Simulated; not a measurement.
# hypothetical EuI: which magnetic order is lowest, part 2 of 2

A self-consistent run ends on one state, which hangs on the start. Several orders of hypothetical EuI are therefore started and their energies compared.

Plane-wave spin-polarised DFT; first run at PBE with U = 6 eV on Eu f; each input names its own settings.

So far, largest site moment (μB): step 4 (order 1, typed as ferro ++) 6.97. The relaxed cell has a = 4.547, c = 11.517 Å (conventional setting).

In doubt: couplings from runs with rigid moments are approximate, which bears on exchange couplings and what follows from them.

## 5. Start 2: antiferro +−

Level of this step: PBE with U = 6 eV on Eu f; plane-wave spin-polarised DFT, collinear, default PAW files, self-consistent single point.

Opposed moments come next; the k mesh has the same density, so that energies compare.

File input.yaml:

```yaml
crystal:
  lattice:
    - [4.54745773, 3.3e-07, 0.0]
    - [-2.27372915, 3.93821375, 0.0]
    - [0.0, 0.0, 11.51734072]
  atoms:
    - { symbol: Eu, position: [0.66666667, 0.33333333, 0.85127868], spin: 7.0 }
    - { symbol: Eu, position: [0.33333333, 0.66666667, 0.14872132], spin: -7.0 }
    - { symbol: I, position: [0.66666667, 0.33333333, 0.31724273] }
    - { symbol: I, position: [0.33333333, 0.66666667, 0.68275727] }
magnetization:
  spin_polarized: true
kpoints:
  mp_grid: { grid: [6, 6, 2] }
hamiltonian:
  xc: pbe
  hubbard: { sites: [{ species: Eu, l: f, u_eff: 6.0 }] }
scf:
  occupations: { method: fermi_dirac, width: 0.1 }
  lower_state_search: "off"
checkpoint:
  write: ground.run
  compress: false
  write_wavefunctions: false
  write_every: 100000
```

On the command line:

```
$ dft run input.yaml --threads 2 --pin off --max-ram 5120MiB --backend cpu --events-out ev --progress --plain --runs-dir out
```

Numbers of over 12 decimals in the logs are rounded to 6 here.

Log:

```text
[...]
Crystal: 4 atoms, lattice volume = 206.262 Å³
Basis set: ecut = 420 eV, 4077 PW (Γ)
Bands: 50, of which v1, the nominal top of the filled ones, is band 34 counted from 1 (33 counted from 0)
Symmetry: 6 space group operations
[...]
k-points: 14 of 72 (time reversal used)
[...]
Starting moments: Σ|m| = 14 μB on 2 of 4 sites
Starting magnetic order: antiferromagnet; an inversion exchanges its spin sublattices: spin-degenerate at every k-point
[...]
SCF iter   1: F=—  HF=-32559.397762 eV  |F-HF|=—  |Δ(HF+E_count)|=         —  Δρ=1.80e-1 (↑1.80e-1 ↓1.80e-1)  dr2=6.04e0  dr2_m=5.99e1  M=-0.000 μB ∫|m|=15.086 μB  β_m=1.00  ethr=3.10e-3  ⟨swp⟩=6.8  Hψ=6341  notcnv=0  defer=2
[...]
SCF iter  16: F=-32562.892308 eV  HF=-32562.892308 eV  |F-HF|=1.59e-8  |Δ(HF+E_count)|=   8.30e-8  Δρ=2.08e-6 (↑1.91e-6 ↓2.08e-6)  dr2=7.00e-8  dr2_m=1.93e-9  M=0.000 μB ∫|m|=14.510 μB  ethr=1.47e-10  ⟨swp⟩=23.0  Hψ=9501  notcnv=0
SCF 1 converged in 16 iterations: F = -32562.892308 eV  dr2 = 7.00e-8
[...]
SCF converged after 16 iterations
Magnetization: 0.0000 μB (34.0000 up, 34.0000 down)
Absolute magnetization: 14.5103 μB (∫|ρ↑−ρ↓|, with the PAW one-centre terms)
[...]
Per-site moments (μB) at R_I (Å): [(6.964320, 1.346817), (-6.964319, 1.346817), (0.024835, 1.346817), (-0.024835, 1.346817)]
Free energy (F): -32562.892308 eV
[...]
Internal energy: -32562.847758 eV  (E = F + TS)
E sigma→0 (E₀):  -32562.870033 eV
Entropy (-TS):   -0.044549 eV (-11.137 meV/atom)
Fermi energy:    6.097583 eV
[...]
Occupation matrices written to <dir>
```

Run time: 20 s. Hardware: 2 threads of Arm Neoverse V1, shared host; peak memory 0.61 GiB.

Site moment by atom:

```csv
atom,site moment (μB)
Eu1,6.96
Eu2,-6.96
I3,0.02
I4,-0.02
```

The run ends antiferromagnetic, with moments up to 6.96 μB, 1.01 meV an atom below the first run in free energy.

## 6. Run 3 (antiferro q=(0,1/2,0) +−+−)

Wavevectors q are in fractions of the reciprocal vectors of the first cell as typed.

The cell is doubled to 8 atoms to hold this order.

input.yaml, the sections that differ from step 5:

```yaml
crystal:
  lattice:
    - [4.54745773, 3.3e-07, 0.0]
    - [-4.5474583, 7.8764275, 0.0]
    - [0.0, 0.0, 11.51734072]
  atoms:
    - { symbol: Eu, position: [0.66666667, 0.166666665, 0.85127868], spin: 7.0 }
    - { symbol: Eu, position: [0.66666667, 0.666666665, 0.85127868], spin: -7.0 }
    - { symbol: Eu, position: [0.33333333, 0.333333335, 0.14872132], spin: 7.0 }
    - { symbol: Eu, position: [0.33333333, 0.833333335, 0.14872132], spin: -7.0 }
    - { symbol: I, position: [0.66666667, 0.166666665, 0.31724273] }
    - { symbol: I, position: [0.66666667, 0.666666665, 0.31724273] }
    - { symbol: I, position: [0.33333333, 0.333333335, 0.68275727] }
    - { symbol: I, position: [0.33333333, 0.833333335, 0.68275727] }
kpoints:
  mp_grid: { grid: [6, 3, 2] }
# magnetization, hamiltonian, scf, checkpoint: as in step 5
```

Log:

```text
[...]
Crystal: 8 atoms, lattice volume = 412.525 Å³
Basis set: ecut = 420 eV, 8115 PW (Γ)
Bands: 99, of which v1, the nominal top of the filled ones, is band 68 counted from 1 (67 counted from 0)
Symmetry: 4 space group operations
[...]
k-points: 16 of 36
[...]
Starting moments: Σ|m| = 28 μB on 4 of 8 sites
[...]
Per-site moments (μB) at R_I (Å): [(6.978053, 1.346817), (-6.978053, 1.346817), (6.978053, 1.346817), (-6.978053, 1.346817), (-0.00597416, 1.346817), (0.00597416, 1.346817), (-0.00597416, 1.346817), (0.00597416, 1.346817)]
Free energy (F): -65125.811550 eV
[...]
Internal energy: -65125.728969 eV  (E = F + TS)
E sigma→0 (E₀):  -65125.770260 eV
Entropy (-TS):   -0.082582 eV (-10.323 meV/atom)
Fermi energy:    6.156370 eV
[...]
Occupation matrices written to <dir>
[key lines of the parts left out:]
SCF converged after 16 iterations
Magnetization: 0.0000 μB (68.0000 up, 68.0000 down)
```

Run time: 30 s. Hardware: 2 threads; peak memory 1.5 GiB; 59 s of CPU time.

Site moment by atom:

```csv
atom,site moment (μB)
Eu1,6.98
Eu2,-6.98
Eu3,6.98
Eu4,-6.98
I5,-0.01
I6,0.01
I7,-0.01
I8,0.01
```

The run ends antiferromagnetic, with moments up to 6.98 μB, 4.38 meV an atom below the first run in free energy.

## 7. Start 4: antiferro q=(0,1/2,0) +−−+

The density is converged from the given moments; the state reached depends on that start.

This order needs a doubled cell of 8 atoms.

Changes to input.yaml since step 6:

```diff
@@ -8,4 +8,4 @@
     - { symbol: Eu, position: [0.66666667, 0.666666665, 0.85127868], spin: -7.0 }
-    - { symbol: Eu, position: [0.33333333, 0.333333335, 0.14872132], spin: 7.0 }
-    - { symbol: Eu, position: [0.33333333, 0.833333335, 0.14872132], spin: -7.0 }
+    - { symbol: Eu, position: [0.33333333, 0.333333335, 0.14872132], spin: -7.0 }
+    - { symbol: Eu, position: [0.33333333, 0.833333335, 0.14872132], spin: 7.0 }
     - { symbol: I, position: [0.66666667, 0.166666665, 0.31724273] }
```

Log:

```text
[...]
Crystal: 8 atoms, lattice volume = 412.525 Å³
Basis set: ecut = 420 eV, 8115 PW (Γ)
Bands: 99, of which v1, the nominal top of the filled ones, is band 68 counted from 1 (67 counted from 0)
Symmetry: 4 space group operations
[...]
k-points: 16 of 36
[...]
Starting moments: Σ|m| = 28 μB on 4 of 8 sites
[...]
Per-site moments (μB) at R_I (Å): [(6.949919, 1.346817), (-6.949919, 1.346817), (-6.949919, 1.346817), (6.949919, 1.346817), (0.012877, 1.346817), (-0.012877, 1.346817), (-0.012877, 1.346817), (0.012877, 1.346817)]
Free energy (F): -65125.755361 eV
[...]
Internal energy: -65125.672654 eV  (E = F + TS)
E sigma→0 (E₀):  -65125.714007 eV
Entropy (-TS):   -0.082707 eV (-10.338 meV/atom)
Fermi energy:    6.150011 eV
[...]
Occupation matrices written to <dir>
[key lines of the parts left out:]
SCF converged after 16 iterations
Magnetization: 0.0000 μB (68.0000 up, 68.0000 down)
```

Wall time 32 s (2 threads); peak memory 1.5 GiB; 63 s of CPU time.

The run ends antiferromagnetic, with moments up to 6.95 μB, 2.65 meV an atom above the first run in free energy.

## 8. Energies of the orders

Lowest of the starts tried; no proof of the ground state. Ranking, by row:

```csv
typed order,final state,order kept,energy over the lowest (meV an atom),energy (meV a magnetic atom),largest moment (μB),net moment (μB a cell),atoms
"antiferro q=(0,1/2,0) +-+-",antiferromagnetic,yes,0,0,6.978,0,8
antiferro +-,antiferromagnetic,yes,3.367,6.734,6.964,0,4
ferro ++,ferromagnetic,yes,4.377,8.753,6.971,14.4,4
"antiferro q=(0,1/2,0) +--+",antiferromagnetic,yes,7.024,14.05,6.95,0,8
```

## 9. Against a Heisenberg model

Couplings from a run on the lowest state (rigid moments), for some of the shells:

```csv
pair,distance (Å),mean J (meV),range within the shell (meV)
Eu–Eu,4.32,5.06,10
Eu–Eu,4.55,-0.0179,2.8
Eu–Eu,6.27,-1.35,0.48
Eu–Eu,7.75,0.00434,0.22
Eu–Eu,7.88,-0.00465,0.21
Eu–Eu,8.51,0.00198,0
Eu–Eu,9.09,-0.0977,0.041
Eu–Eu,9.65,0.00151,0
```

With E = −Σ J e·e over ordered pairs, summed pair by pair out to 11.52 Å, the orders cost (meV a magnetic atom):

```csv
typed order,self-consistent,from the couplings
"antiferro q=(0,1/2,0) +-+-",0.0,0.0
antiferro +-,6.7,39.6
ferro ++,8.8,18.4
"antiferro q=(0,1/2,0) +--+",14.0,43.7
```

## 10. Outcome

```
lowest state found                : antiferromagnetic (typed antiferro q=(0,1/2,0) +−+−)
largest site moment in that state : 6.98 μB
net moment a cell in that state   : 0 μB
next state                        : antiferromagnetic, 6.73 meV a magnetic atom higher
```

In words: Of the runs that finished, the antiferromagnetic state from the start «antiferro q=(0,1/2,0) +−+−» lies lowest, with moments up to 6.98 μB, 6.7 meV a magnetic atom below the next, another antiferromagnetic state. The moments on Eu change by no more than 1 % between the orders, so they keep their size. The couplings rank the orders otherwise than the self-consistent runs; why was not tested. Over both relaxations the volume changed by +45.5 %. The shortest Eu–Eu distance went from 3.71 to 4.32 Å.

To bear in mind: Only free energies at a smearing of 0.1 eV are compared; with states at the Fermi level the differences shift at zero width. Only the starts of this study were tried, which is no proof of the ground state: further patterns and wavevectors are not in the ranking. The program's own search for lower states was off in the run that this rests on. The 4f shell is half filled, so it carries no orbital moment to first order.

[Logs and program files are shortened in this print: banners, set-up blocks, solver, clock and traceback lines can be left out without a mark of their own.]

[Logs are printed without paths, hosts, clocks, repeated set-up lines and the standing remarks that a program may print on its own settings, such as how far it seeks lower states.]

[Hosts, paths, dates, database ids (printed as entryN), source tags and the programs' standing remarks are cut or masked in the printed files.]

[Where a cell is said to come from a database of computed structures, the database is the Materials Project.]
